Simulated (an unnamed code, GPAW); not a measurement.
**Accuracy in the optics of HfTe2 (model structure)**

Settings are changed, step by step, from a base run on HfTe2 (model structure). The structure is a model built here, which may or may not match a known phase. The cell is first relaxed with the unnamed code.

Program: GPAW 26.7.0. Level of theory: DFT, PBE, plane-wave PAW (GPAW data sets), scalar-relativistic, RPA, optical limit. Results are calculated unless marked as measured.

### 1. The starting structure

The cell holds 3 atoms: 1 Hf and 2 Te. Its edges and angles: a = 3.894 Å, b = 3.894 Å, c = 30.842 Å, α = 90.0°, β = 90.0°, γ = 60.0°. All Ti replaced by Hf in a single layer of TiTe2. Vacuum lies along c. The height across the vacuum is the one that the program set for its solve, not the one typed.

### 2. Relaxation

Spectra hang on bond lengths, so the cell is first brought to its minimum.

This step: DFT, PBE, plane-wave PAW, default files, scalar-relativistic, relaxation (unnamed code).

Input file input.yaml:

```yaml
crystal:
  lattice:
    - [3.8939483919, -2.9e-09, 0.0]
    - [1.9469741984, 3.3722582269, 0.0]
    - [0.0, 0.0, 19.4153488]
  atoms:
    - { symbol: Hf, position: [0.3333333333, 0.3333333333, 0.5] }
    - { symbol: Te, position: [0.0, 0.0, 0.59067824] }
    - { symbol: Te, position: [0.6666666667, 0.6666666667, 0.40932176] }
  periodic: [true, true, false]
kpoints:
  mp_grid: { grid: [7, 7, 1] }
scf:
  occupations: { method: fermi_dirac, width: 0.05 }
hamiltonian:
  xc: pbe
output:
  forces: true
  stress: true
  write_density: true
  write_potential: true
  elf: true
  volumetric_format: npy
relax:
  f_tol: 0.02
  max_steps: 50
  cell: {}
```

On the command line:

```
$ dft run input.yaml --threads 1 --pin off --max-ram 4096MiB --backend cpu --events-out ev --progress --plain --runs-dir out
```

Numbers of over 12 decimals in the logs are rounded to 6 here.

Output:

```text
[...]
F+E_penalty+E_count = -29683.73193470 eV   max|allowed force component| = 4.556e-4 eV/Å   (the final SCF, on the basis selected at the relaxed cell)
  cell:  # Å, volume = 421.4526 Å³
    - [3.972248, -2.922107857556369e-9, 0]
    - [1.986124, 3.440068, 0]
    - [0, 0, 30.842199]
  atoms:
    - { symbol: Hf, position: [0.333333, 0.333333, 0.314753] }
    - { symbol: Te, position: [1.2848729995860975e-19, 1.2848729995861043e-19, 0.372274] }
    - { symbol: Te, position: [0.666667, 0.666667, 0.257232] }
[key lines of the parts left out:]
SCF converged after 7 iterations
Free energy (F): -29683.731935 eV
Fermi energy:    -4.753511 eV
P = ½ c Tr σ = 0.0397 N/m
```

Run time: 34 s. Hardware: 1 thread of Intel Xeon Platinum 8488C (Sapphire Rapids), shared host; peak memory 0.67 GiB.

With the open boundary the program solves in a cell lengthened to 30.8 Å along the normal; volumes below are of that cell.

Relaxation path:

```
step  energy less that of the first step (eV)  largest force component (eV/Å)  volume (Å³)
   1                                   0.0000                          0.4475       405.00
   2                                   0.0168                          0.7074       417.22
   3                                  -0.0401                          0.0145       415.19
   4                                  -0.0435                          0.0004       421.45
  5*                                  -0.0442                          0.0005       421.45
```

Relaxation steps marked * repeat the geometry before them on a plane-wave basis chosen anew for their cell, so energy and pressure can jump there. Relaxation step 2 was tried and not accepted.

Forces are held to the 12 operations that the run works with; a distortion that breaks them can't arise in this run.

```
cell as run  before  after  change
      a (Å)   3.894  3.972  +2.0 %
      b (Å)   3.894  3.972  +2.0 %
```

The atoms that moved most (Å, along periodic axes as changes of fractional coordinates times the final cell, across vacuum about the mean position):

```
atom     dx     dy      dz  length
 Te2  0.000  0.000   0.014   0.014
 Te3  0.000  0.000  -0.014   0.014
```

The relaxed structure:

```xyz
3
Lattice="3.9722 0.0000 0.0000 1.9861 3.4401 0.0000 0.0000 0.0000 30.8422" Properties=species:S:1:pos:R:3
Hf    1.9861    1.1467    9.7077
Te    0.0000    0.0000   11.4817
Te    3.9722    2.2934    7.9336
```

The relaxation ends with a largest force component of 4.6e-4 eV/Å.

### 3. Ground state

The self-consistent density comes first; it also tells whether there is a gap, which decides the occupations and the need for a Drude term.

This step: DFT, PBE, plane-wave PAW (GPAW data sets), scalar-relativistic, ground state (GPAW 26.7.0).

The cell differs from the one that the last finished run ended in (c 30.842 → 19.415 Å).

Input file gs.py:

```python
from ase import Atoms
from ase.dft.bandgap import bandgap
from gpaw import GPAW, PW, FermiDirac

atoms = Atoms(['Hf', 'Te', 'Te'],
              cell=[[3.972248201989, -0.000000002893, 0.000000000000],
                    [1.986124103500, 3.440067851613, 0.000000000000],
                    [0.000000000000, 0.000000000000, 19.415348800000]],
              scaled_positions=[[0.333333333333, 0.333333333333, 0.500000000000],
                                [0.000000000000, 0.000000000000, 0.591374571800],
                                [0.666666666667, 0.666666666667, 0.408625428200]],
              pbc=[True, True, False])
atoms.calc = GPAW(mode=PW(400), xc='PBE', kpts={'size': (7, 7, 1), 'gamma': True},
                  occupations=FermiDirac(0.05), maxiter=150, txt='gs.txt')
print('energy (eV)', atoms.get_potential_energy())
print('Fermi level (eV)', atoms.calc.get_fermi_level())
print('valence electrons', atoms.calc.get_number_of_electrons())
print('gap (eV)', bandgap(atoms.calc, output=None)[0])
print('direct gap (eV)', bandgap(atoms.calc, direct=True, output=None)[0])
atoms.calc.write('gs.gpw')
```

On the command line:

```
$ OMP_NUM_THREADS=1 python gs.py
```

Output:

```text
__  _  _
 | _ |_)|_||  |
 |__||  | ||/\| - 26.7.0

Versions:
  Python: 3.12.14
  ASE:    3.29.0
  Numpy:  2.5.5
  Scipy:  1.18.1
  Libxc:  7.0.0

Input parameters:
  mode=PW(ecut=400.0),
  kpts=MonkhorstPack(size=(7, 7, 1), gamma=True),
  maxiter=150,
  occupations=Occupations(name='fermi-dirac', width=0.05, fixmagmom=False),
  xc=XC(name='PBE')

Diagonalizing LCAO Hamiltonian
Converting LCAO to pw mode

       Te

[...]
|          0 |       -63.790 |     2.000 |
|        ... |               |           |
|          2 |       -32.565 |     2.000 |
|          3 |       -32.560 |     2.000 |
[...]
|         17 |         3.201 |     0.000 |
|         18 |         3.508 |     0.000 |

No gap
No difference between direct/indirect transitions
vacuum-level: 3.856  # V

--- standard output ---
energy (eV) -16.373132
Fermi level (eV) -0.907457
valence electrons 24.0
gap (eV) 0.0
direct gap (eV) 0.0
[key lines of the parts left out:]
Converged in 14 steps
Free energy:     -16.377204
dipole moment: (-25.726375, -14.853130, -0.000631)  # |e|*Ang
```

Numbers from this step:

| Property | Result |
| --- | --- |
| energy | -16.37 eV |
| Fermi energy | -0.9075 eV |
| electrons | 24 |

There are states at the Fermi level within the smearing, so the occupations stay smeared and the carriers get a Drude term.

### 4. Bands for the response

At the fixed density, many empty bands are solved on the mesh of the response, since the spectrum sums over them.

This step: DFT, PBE, plane-wave PAW (GPAW data sets), scalar-relativistic, bands at fixed density (GPAW 26.7.0).

Input file nscf.py:

```python
from ase.dft.bandgap import bandgap
from gpaw import GPAW, FermiDirac

calc = GPAW('gs.gpw').fixed_density(kpts={'size': (24, 24, 1), 'gamma': True}, nbands=60, convergence={'bands': 54},
                                    occupations=FermiDirac(0.05), txt='nscf.txt')
print('gap (eV)', bandgap(calc, output=None)[0])
print('direct gap (eV)', bandgap(calc, direct=True, output=None)[0])
print('top band over the Fermi level (eV)', min(calc.get_eigenvalues(kpt=k)[53] for k in range(len(calc.get_ibz_k_points()))) - calc.get_fermi_level())
calc.write('full.gpw', mode='all')
```

On the command line:

```
$ OMP_NUM_THREADS=1 python nscf.py
```

Output:

```text
Diagonalizing LCAO Hamiltonian
Converting LCAO to pw mode
convergence criteria:
- Maximum integral of absolute [eigenst]ate change: 4e-08 eV^2 / valence electron
maximum number of iterations: 150

SCF iterations
|iter     |      energy | eigst |  dens |
|iter:   1||             | +3.49 |       |
|iter:   2||             | +2.16 |       |
|iter:   3||             | +1.22 |       |
[...]
|iter:  13||             | -6.49 |       |
|iter:  14||             | -7.06 |       |
|iter:  15||             | -7.44c|       |
SCF steps: 15
  __  _  _
 | _ |_)|_||  |
 |__||  | ||/\| - 26.7.0

Versions:
  Python: 3.12.14
  ASE:    3.29.0
  Numpy:  2.5.5
  Scipy:  1.18.1
  Libxc:  7.0.0

Input parameters:
  mode=PW(ecut=400.0),
  convergence={'bands': 54},
  gpts=array([20, 20, 90]),
  kpts=MonkhorstPack(size=(24, 24, 1), gamma=True),
  maxiter=150,
  nbands=60,
  occupations=Occupations(name='fermi-dirac', width=0.05, fixmagmom=False),
  parallel={},
  xc=XC(name='PBE')

--- standard output ---
gap (eV) 0.0
direct gap (eV) 0.0
top band over the Fermi level (eV) 16.455601
```

### 5. Dielectric function, RPA

Local fields let the induced charge screen the field inside the cell, which as a rule lowers ε, most along directions where the density is uneven.

This step: DFT, PBE, plane-wave PAW (GPAW data sets), scalar-relativistic, RPA, optical limit (GPAW 26.7.0).

Input file df.py:

```python
from gpaw.response.df import DielectricFunction

df = DielectricFunction('full.gpw', frequencies={'type': 'nonlinear', 'domega0': 0.03, 'omega2': 8},
                        ecut=50,
                        eta=0.15,
                        nbands=54,
                        truncation='2D',
                        rate=0.03,
                        txt='df.txt')
for direction in ['x', 'z']:
    df.get_polarizability(xc='RPA', direction=direction, filename=f'df_{direction}.csv')
```

On the command line:

```
$ OMP_NUM_THREADS=1 python df.py
```

Output:

```text
Using integrator: PointIntegrator
NonLinearFrequencyDescriptor(from 0.000 to 81.130 eV, 521 points)
Nonperiodic BCs:  [False False  True]
Using integrator: PointIntegrator
NonLinearFrequencyDescriptor(from 0.000 to 81.130 eV, 521 points)
Nonperiodic BCs:  [False False  True]
Using integrator: PointIntegrator

Calculating chi0 body with:
    Ground state adapter containing:
    Number of spins: 1
    Number of kpoints: 576
    Number of irreducible kpoints: 61
    Number of completely occupied states: 10
    Number of partially occupied states: 13

[...]
Integral kind: spectral function wings

Calculating drude chi0 with:
    Number of frequency points:521
    Plasma frequency decay rate: 0.03 eV

    Ground state adapter containing:
    Number of spins: 1
    Number of kpoints: 576
    Number of irreducible kpoints: 61
    Number of completely occupied states: 10
    Number of partially occupied states: 13

Symmetries of q_c:
    Direct symmetries (Uq -> q): 6
    Indirect symmetries (TUq -> q): 6
In total 12 allowed symmetries.

61 groups of equivalent kpoints. 89.409722% reduction.

Integral kind: intraband
Plasma frequency:
[[1.43+0.j 0.  -0.j 0.  -0.j]
 [0.  -0.j 1.43+0.j 0.  -0.j]
 [0.  -0.j 0.  -0.j 0.  +0.j]]
```

Read-outs, printed or worked out from the files:

* strongest absorbance peak: 5.338 eV
* peak absorbance: 13.91 %

The absorbance of the free sheet, E ∥ x has structure finer than the step of the table below, so its rows give means over 0.5 eV, whole bins alone (the curve runs from 0.305 to 16.4 eV). Peaks (eV: height): 1.38: 12.1, 4.33: 13.4, 5.32: 13.9.

Table of absorbance of the free sheet, E ∥ x by photon energy; means over each step:

```
photon energy (eV)  absorbance of the free sheet, E ∥ x (%)
               1.0                                     5.94
               1.5                                     9.40
               2.0                                     4.41
               2.5                                     3.45
               3.0                                     3.99
               3.5                                     5.69
               4.0                                     8.77
               4.5                                     11.8
               5.0                                     11.9
               5.5                                     13.0
               6.0                                     12.8
               6.5                                     10.3
               7.0                                     10.5
               7.5                                     10.1
               8.0                                     9.66
               8.5                                     8.22
               9.0                                     7.28
               9.5                                     7.25
              10.0                                     6.82
              10.5                                     6.30
              11.0                                     5.62
              11.5                                     5.25
              12.0                                     5.15
              12.5                                     4.78
              13.0                                     4.83
              13.5                                     4.64
              14.0                                     3.44
              14.5                                     3.14
              15.0                                     3.17
              15.5                                     3.46
              16.0                                     3.18
```

### 6. Carrier damping, 0.01 eV

The Drude term's damping is changed.

df.py: that of step 5 with these lines changed.

```diff
@@ -7,5 +7,5 @@
                         truncation='2D',
-                        rate=0.03,
+                        rate=0.01,
                         txt='df.txt')
-for direction in ['x', 'z']:
+for direction in ['x']:
     df.get_polarizability(xc='RPA', direction=direction, filename=f'df_{direction}.csv')
```

On the command line:

```
$ OMP_NUM_THREADS=1 python df.py
```

Output:

```text
Using integrator: PointIntegrator
NonLinearFrequencyDescriptor(from 0.000 to 81.130 eV, 521 points)
Nonperiodic BCs:  [False False  True]
Using integrator: PointIntegrator
NonLinearFrequencyDescriptor(from 0.000 to 81.130 eV, 521 points)
Nonperiodic BCs:  [False False  True]
Using integrator: PointIntegrator

Calculating chi0 body with:
    Ground state adapter containing:
    Number of spins: 1
    Number of kpoints: 576
    Number of irreducible kpoints: 61
    Number of completely occupied states: 10
    Number of partially occupied states: 13

[...]
Integral kind: spectral function wings

Calculating drude chi0 with:
    Number of frequency points:521
    Plasma frequency decay rate: 0.01 eV

    Ground state adapter containing:
    Number of spins: 1
    Number of kpoints: 576
    Number of irreducible kpoints: 61
    Number of completely occupied states: 10
    Number of partially occupied states: 13

Symmetries of q_c:
    Direct symmetries (Uq -> q): 6
    Indirect symmetries (TUq -> q): 6
In total 12 allowed symmetries.

61 groups of equivalent kpoints. 89.409722% reduction.

Integral kind: intraband
Plasma frequency:
[[1.43+0.j 0.  -0.j 0.  -0.j]
 [0.  -0.j 1.43+0.j 0.  -0.j]
 [0.  -0.j 0.  -0.j 0.  +0.j]]
```

This step gave:

```
peak absorbance : 13.90 %
```

The absorbance of the free sheet has structure finer than the step of the table below, so its rows give means over 0.5 eV, whole bins alone (the curve runs from 0.305 to 16.4 eV). Peaks (eV: height): base run 1.38: 12.1, 4.33: 13.4, 5.32: 13.9; carrier damping, 0.01 eV 1.38: 12.1, 4.33: 13.4, 5.32: 13.9.

The runs together. The absorbance of the free sheet by photon energy; means over each step:

```
photon energy (eV)  base run (%)  carrier damping, 0.01 eV (%)
               1.0          5.94                          5.86
               1.5          9.40                          9.37
               2.0          4.41                          4.39
               2.5          3.45                          3.43
               3.0          3.99                          3.99
               3.5          5.69                          5.68
               4.0          8.77                          8.76
               4.5          11.8                          11.8
               5.0          11.9                          11.9
               5.5          13.0                          13.0
               6.0          12.8                          12.8
               6.5          10.3                          10.3
               7.0          10.5                          10.5
               7.5          10.1                          10.1
               8.0          9.66                          9.66
               8.5          8.22                          8.22
               9.0          7.28                          7.28
               9.5          7.25                          7.25
              10.0          6.82                          6.82
              10.5          6.30                          6.30
              11.0          5.62                          5.62
              11.5          5.25                          5.25
              12.0          5.15                          5.15
              12.5          4.78                          4.78
              13.0          4.83                          4.83
              13.5          4.64                          4.64
              14.0          3.44                          3.44
              14.5          3.14                          3.14
              15.0          3.17                          3.17
              15.5          3.46                          3.46
              16.0          3.18                          3.18
```

The strongest peak stays at 5.34 eV.

[end of part 1 of 2]

[Machine, clock and banner lines and Python warnings are left out of the logs.]

[Logs are printed without paths, hosts, clocks, repeated set-up lines and the standing remarks that a program may print on its own settings, such as how far it seeks lower states.]

[Hosts, paths, dates, database ids (printed as entryN), source tags and the programs' standing remarks are cut or masked in the printed files.]
